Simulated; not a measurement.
**The energy per atom of Ca3PbO (Pm-3m)**

A reference phase for chemical potentials: Ca3PbO (Pm-3m).

Program: an electronic-structure code. Level of theory: plane-wave PAW DFT, PBEsol; relaxation of a reference phase for chemical potentials; PAW set soft_1. Results are calculated unless marked as measured.

### Step 1. Set-up

It takes space group Pm-3m (No. 221, cubic). Conventional cell: a = 4.846 Å, b = 4.846 Å, c = 4.846 Å, α = 90.00°, β = 90.00°, γ = 90.00°. Nearest to Ca lie 2 O at 2.42 Å. Nearest to Pb lie 12 Ca at 3.43 Å. O has 6 Ca at 2.42 Å nearest. Farther neighbours and most contacts between anions are not listed.

### Step 2. Reference phase

Cell and atoms are relaxed together, until forces and stress fall under their thresholds.

File pbesol/input.yaml:

```yaml
crystal:
  lattice:
    - [4.8459312, 0.0, 0.0]
    - [0.0, 4.8459312, 0.0]
    - [0.0, 0.0, 4.8459312]
  atoms:
    - { symbol: Ca, position: [0.5, 0.0, 0.5] }
    - { symbol: Ca, position: [0.0, 0.5, 0.5] }
    - { symbol: Ca, position: [0.5, 0.5, 0.0] }
    - { symbol: Pb, position: [0.0, 0.0, 0.0] }
    - { symbol: O, position: [0.5, 0.5, 0.5] }
basis:
  ecutwfc: 420
  xc_grid: 2
hamiltonian:
  xc: pbesol
  pseudopotentials: { kind: paw, paw: { folder: soft_1 }, xc_functional: pbe }
kpoints:
  mp_grid: { grid: [8, 8, 8] }
scf:
  occupations: { method: fermi_dirac, width: 0.05 }
  max_iter: 150
output:
  forces: true
  stress: true
relax:
  f_tol: 0.01
  max_steps: 60
  cell: {}
checkpoint:
  write: "../pbesol.run"
  compress: false
  write_wavefunctions: false
  write_every: 100000
```

The run is started by

```bash
dft run input.yaml --threads 4 --pin off --max-ram 7536MiB --backend cpu --events-out ev --progress --plain --runs-dir out
```

Numbers of over 12 decimals in the logs are rounded to 6 here.

Output:

```text
[... repeated set-up lines and file paths are left out, and long positions are rounded to six places ...]
Engine: dft, aarch64-unknown-linux-gnu
Pseudopotentials: kind: paw
Pseudopotential: Ca, paw, valence charge 10, recommended cutoff 420 eV (normal), soft_1/Ca.paw
Pseudopotential: Pb, paw, valence charge 14, recommended cutoff 420 eV (normal), soft_1/Pb.paw
Pseudopotential: O, paw, valence charge 6, recommended cutoff 420 eV (normal), soft_1/O.paw
Functional definition: PBEsol
  exchange = pbesol_x
  correlation = pbesol_c
Crystal: 5 atoms, lattice volume = 113.797 Å³
Basis set: ecut = 420 eV, 2205 PW (Γ), exchange–correlation on 72×72×72 points (8 copies of the dense FFT grid, shifted against one another)
Bands: 30, of which v1, the nominal top of the filled ones, is band 25 counted from 1 (24 counted from 0)
Symmetry: 48 space group operations
Space group: Pm-3m (ITA 221), of the structure as read, at distance tolerance 4.8e-5 Å
k-points: 35 of 512
Non-local potential: Ca, projectors of the file, l = 0: 3, l = 1: 2, l = 2: 2
Non-local potential: Pb, projectors of the file, l = 0: 2, l = 1: 2, l = 2: 2, l = 3: 1
Non-local potential: O, projectors of the file, l = 0: 2, l = 1: 2, l = 2: 1
PAW form: soft (Blöchl's): semilocal exchange-correlation on the pseudo side does not see the compensation charge
PAW frozen core: Ca, regenerated for the run's functional, and the local potential with it (the file was generated under x = pbe(κ = 0.804, μ = 0.219515), c = pbe(β = 0.066725))
PAW frozen core: Pb, regenerated for the run's functional, and the local potential with it (the file was generated under x = pbe(κ = 0.804, μ = 0.219515), c = pbe(β = 0.066725))
PAW frozen core: O, regenerated for the run's functional, and the local potential with it (the file was generated under x = pbe(κ = 0.804, μ = 0.219515), c = pbe(β = 0.066725))
PAW one-centre angular grid: Ca, 110 points (default); XC on 64 Gauss nodes
PAW one-centre angular grid: Pb, 590 points (default); XC on 64 Gauss nodes
PAW one-centre angular grid: O, 110 points (default); XC on 64 Gauss nodes
Initial density: superposition of atomic densities (chi_scale 0.1, normalization cell, long waves kept (reshape's long-wave potential 0.00 eV rms))
Initial wavefunctions: pseudopotential atomic-orbital guess
Functional: x = pbesol(κ = 0.804, μ = 0.123457), c = pbesol(β = 0.046)
SCF iter   1: F=—  HF=-17708.355637 eV  |F-HF|=—  |Δ(HF+E_count)|=         —  Δρ=1.11e-1  dr2=1.64e1  ethr=3.10e-3  ⟨swp⟩=9.9  Hψ=5643  notcnv=0
preconditioner: auto → Resta (q_TF=auto, 2.379 Å⁻¹)  ε∞=4.7  [insulator: Δε(μ)=0.168 eV  Ē_g=9.205 eV  σ=0.050 eV  W_gap=0.56  n_scr=26 (ndim 8)  ℏωp=17.7 eV  f_vac=0.000  D(μ)=0.49/eV (n_scr^D=0)  ε∞_Penn≈4.7]
SCF iter   2: F=—  HF=-17705.365817 eV  |F-HF|=—  |Δ(HF+E_count)|=    2.99e0  Δρ=5.92e-2  dr2=3.22e0  ethr=3.10e-3  ⟨swp⟩=4.1  Hψ=3093  notcnv=0  defer=2
SCF iter   3: F=—  HF=-17704.821889 eV  |F-HF|=—  |Δ(HF+E_count)|=   5.44e-1  Δρ=1.62e-2  dr2=3.58e-1  ethr=3.10e-3  ⟨swp⟩=2.7  Hψ=1988  notcnv=0  defer=1
SCF iter   4: F=—  HF=-17704.796411 eV  |F-HF|=—  |Δ(HF+E_count)|=   2.55e-2  Δρ=5.62e-3  dr2=2.99e-2  ethr=7.16e-4  ⟨swp⟩=2.9  Hψ=2020  notcnv=0  defer=2
SCF iter   5: F=—  HF=-17704.799600 eV  |F-HF|=—  |Δ(HF+E_count)|=   3.19e-3  Δρ=1.30e-3  dr2=2.75e-3  ethr=5.98e-5  ⟨swp⟩=2.0  Hψ=1676  notcnv=0  defer=2
SCF iter   6: F=—  HF=-17704.799451 eV  |F-HF|=—  |Δ(HF+E_count)|=   1.48e-4  Δρ=3.27e-4  dr2=3.48e-4  ethr=5.49e-6  ⟨swp⟩=2.0  Hψ=1299  notcnv=0  defer=2
SCF iter   7: F=—  HF=-17704.799404 eV  |F-HF|=—  |Δ(HF+E_count)|=   4.70e-5  Δρ=9.84e-5  dr2=2.86e-5  ethr=6.95e-7  ⟨swp⟩=2.0  Hψ=1425  notcnv=0  defer=2
SCF iter   8: F=—  HF=-17704.799480 eV  |F-HF|=—  |Δ(HF+E_count)|=   7.58e-5  Δρ=6.39e-5  dr2=1.20e-5  ethr=5.72e-8  ⟨swp⟩=2.3  Hψ=1613  notcnv=0  defer=2
SCF iter   9: F=—  HF=-17704.799477 eV  |F-HF|=—  |Δ(HF+E_count)|=   3.42e-6  Δρ=1.92e-5  dr2=1.01e-6  ethr=2.40e-8  ⟨swp⟩=2.0  Hψ=1220  notcnv=0  defer=2
SCF iter  10: F=-17704.799476 eV  HF=-17704.799476 eV  |F-HF|=4.29e-9  |Δ(HF+E_count)|=   2.77e-7  Δρ=2.70e-6  dr2=8.63e-9  ethr=2.00e-10  ⟨swp⟩=3.1  Hψ=4235  notcnv=0
SCF 1 converged in 10 iterations: F = -17704.799476 eV  dr2 = 8.63e-9
  greatest PAW one-centre occupation: 0.995 electrons in one spin orbital (limit 2), on the Ca atom at site 1 (counted from 0), in its partial waves of l = 0
relax step   1: F+E_penalty+E_count = -17704.79947639 eV  Δ(F+E_penalty+E_count) = +0.000e0 eV  max|allowed force component| = 2.885e-29 eV/Å  Δτ_max = 0.0000 Å  P = -1.556 GPa  Ω = 113.797 Å³  (10 SCF iters, dr2 threshold 1.00e-7 eV, accepted)
[... the SCF cycles and remarks between the steps are left out from here to the last step ...]
relax step   2: F+E_penalty+E_count = -17704.81567446 eV  Δ(F+E_penalty+E_count) = -1.620e-2 eV  max|allowed force component| = 2.672e-29 eV/Å  Δτ_max = 0.0000 Å  P = +0.554 GPa  Ω = 109.532 Å³  energy of the carried Pulay correction = +1.911e-3 eV  (6 SCF iters, dr2 threshold 5.00e-7 eV, accepted)
relax step   3: F+E_penalty+E_count = -17704.81695687 eV  Δ(F+E_penalty+E_count) = -1.282e-3 eV  max|allowed force component| = 3.902e-29 eV/Å  Δτ_max = 0.0000 Å  P = -0.025 GPa  Ω = 110.620 Å³  energy of the carried Pulay correction = +1.417e-3 eV  (5 SCF iters, dr2 threshold 5.00e-7 eV, accepted)
Initial wavefunctions: pseudopotential atomic-orbital guess (no wavefunctions were taken with the density)
iter 1 solved again at ethr=3.77e-7 eV; its pass at ethr=3.10e-3 eV (dr2=1.89e-4 eV) is discarded
SCF iter   1: F=—  HF=-17704.815706 eV  |F-HF|=—  |Δ(HF+E_count)|=         —  Δρ=8.04e-5  dr2=1.33e-6  ethr=3.77e-7  ⟨swp⟩=3.0  Hψ=8056  notcnv=0
SCF iter   2: F=—  HF=-17704.815765 eV  |F-HF|=—  |Δ(HF+E_count)|=   5.87e-5  Δρ=3.79e-5  dr2=4.61e-7  ethr=2.67e-9  ⟨swp⟩=2.0  Hψ=1924  notcnv=0
SCF iter   3: F=—  HF=-17704.815765 eV  |F-HF|=—  |Δ(HF+E_count)|=   2.65e-7  Δρ=1.95e-5  dr2=9.45e-8  ethr=9.22e-10  ⟨swp⟩=2.0  Hψ=1423  notcnv=0
SCF iter   4: F=—  HF=-17704.815765 eV  |F-HF|=—  |Δ(HF+E_count)|=   8.14e-8  Δρ=1.64e-6  dr2=1.78e-9  ethr=1.89e-10  ⟨swp⟩=2.0  Hψ=1477  notcnv=0
SCF iter   5: F=—  HF=-17704.815765 eV  |F-HF|=—  |Δ(HF+E_count)|=  9.42e-10  Δρ=5.20e-7  dr2=2.94e-10  ethr=3.55e-12  ⟨swp⟩=2.3  Hψ=1488  notcnv=0
SCF iter   6: F=-17704.815765 eV  HF=-17704.815765 eV  |F-HF|=7.28e-12  |Δ(HF+E_count)|=  5.82e-11  Δρ=1.07e-7  dr2=4.51e-12  ethr=1.00e-12  ⟨swp⟩=5.0  Hψ=3679  notcnv=0
SCF 4 converged in 6 iterations: F = -17704.815765 eV  dr2 = 4.51e-12
relax step   4: F+E_penalty+E_count = -17704.81576515 eV  Δ(F+E_penalty+E_count) = +1.192e-3 eV  max|allowed force component| = 3.155e-29 eV/Å  Δτ_max = 0.0000 Å  P = -0.046 GPa  Ω = 110.620 Å³  stress off target by 4.63e-2 GPa  SCF on the basis re-selected at this cell (its energy is not comparable with the rows above)  (6 SCF iters)
basis re-selected at this cell: Δ(F+E_penalty+E_count) = +1.192e-3 eV, ΔP = -0.021 GPa vs the last step (what re-selecting the basis moved, of the pressure what is left beyond the Pulay correction that the steps carried, after the strain that the cell walked [...]
SCF converged after 6 iterations
Free energy (F): -17704.815765 eV
Harris-Foulkes:  -17704.815765 eV  (|F-HF|=7.28e-12)
Internal energy: -17704.814500 eV  (E = F + TS)
E sigma→0 (E₀):  -17704.815133 eV
Entropy (-TS):   -0.001265 eV (-0.253 meV/atom)
Fermi energy:    10.037012 eV
--- Per-component energies (eV) ---
  E_band       = -402.301610
  E_kinetic    = 1231.300875
  E_local      = -3382.323811  (includes V_loc(G=0)·N_el)
  E_nonlocal   = 633.716174
  E_hartree    = 1179.993605
  E_xc         = -656.130275
  E_vxc        = -705.386826  (∫ρ·V_xc dr)
  E_paw        = -12935.932573  (= ΣΔE_a)
  E_vpaw       = -539.595983  (= ΣTr[D̂ρ^β])
  E_aug_tail   = 0.000748  (compensation charges beyond the density's cutoff)
  E_ewald      = -3775.893085
  E_core_change = 0.453842  (= ΣΔE_core)
  E_smearing   = -0.001265  (= −TS)
  E_closure    = -0.000000  (closes the sum)
  Σ components = -17704.815765   (vs F -17704.815765, Δ=0.00e0)
--- Forces (eV/Å), atoms counted from 1 ---
  atom   1  Ca     0.00000000     0.00000000     0.00000000
  atom   2  Ca     0.00000000    -0.00000000     0.00000000
  atom   3  Ca     0.00000000    -0.00000000    -0.00000000
  atom   4  Pb     0.00000000     0.00000000    -0.00000000
  atom   5  O     -0.00000000     0.00000000    -0.00000000
  max |Σ_I F_I| component: 5.26e-29 eV/Å
--- Stress (GPa, compression-positive) ---
       -0.046259      -0.000000      -0.000000
       -0.000000      -0.046259      -0.000000
       -0.000000      -0.000000      -0.046259
  P = ⅓ Tr σ = -0.0463 GPa (-0.463 kbar)
--- Relaxed structure (3 steps of the walk, 3 accepted, 1 SCFs on fresh bases) ---
  F+E_penalty+E_count = -17704.81576515 eV   max|allowed force component| = 3.155e-29 eV/Å   (the final SCF, on the basis selected at the relaxed cell)
  cell:  # Å, volume = 110.6197 Å³
    - [4.800401, 0, 0]
    - [0, 4.800401, 0]
    - [0, 0, 4.800401]
  atoms:
    - { symbol: Ca, position: [0.500000, 0, 0.500000] }
    - { symbol: Ca, position: [0, 0.500000, 0.500000] }
    - { symbol: Ca, position: [0.500000, 0.500000, 0] }
    - { symbol: Pb, position: [0, 0, 0] }
    - { symbol: O, position: [0.500000, 0.500000, 0.500000] }
```

Elapsed: 6.6 s, on 4 threads of Arm Neoverse V2, shared host; peak memory 0.47 GiB.

The steps of the relaxation:

```csv
step,energy less that of the first step (eV),largest force component (eV/Å),pressure (GPa),volume (Å³)
1,0.0000,0.0000,-1.56,113.80
2,-0.0162,0.0000,0.55,109.53
3,-0.0175,0.0000,-0.03,110.62
4*,-0.0163,0.0000,-0.05,110.62
```

Relaxation steps marked * repeat the geometry before them on a plane-wave basis chosen anew for their cell, so energy and pressure can jump there.

The run keeps the 48 symmetry operations that it works with, so distortions that break them were not tested.

```csv
"conventional cell, symmetrised",before,after,change
a (Å),4.846,4.800,-0.9 %
b (Å),4.846,4.800,-0.9 %
c (Å),4.846,4.800,-0.9 %
volume (Å³/atom),22.76,22.12,-2.8 %
```

Final coordinates:

```xyz
5
Lattice="4.8004 0.0000 0.0000 0.0000 4.8004 0.0000 0.0000 0.0000 4.8004" Properties=species:S:1:pos:R:3 pbc="T T T"
Ca    2.4002    0.0000    2.4002
Ca    0.0000    2.4002    2.4002
Ca    2.4002    2.4002    0.0000
Pb    0.0000    0.0000    0.0000
O     2.4002    2.4002    2.4002
```

Numbers from this step:

```
energy per atom on the program's zero : -3540.9630 eV
```

The relaxation ends with a pressure of -0.05 GPa.

### Step 3. Results

```json
{
  "formation energy from Ca (fcc), Pb (fcc) and O (O2 molecule)": "-1.633 eV/atom",
  "volume per atom, start and end": "22.76 and 22.12 Å³",
  "cell vectors at the end, lengths": "4.800, 4.800, 4.800 Å"
}
```

What this shows: The cell shrank by 2.8 % in volume. The energy per atom is on the program's own zero and has a meaning only in differences between runs alike.

[Logs are printed without paths, hosts, clocks, repeated set-up lines and the standing remarks that a program may print on its own settings, such as how far it seeks lower states.]

[Elemental Th, Pa, Ac and Ra were run at their measured lattice, without relaxation.]

[Hosts, paths, dates, database ids (printed as entryN), source tags and the programs' standing remarks are cut or masked in the printed files.]
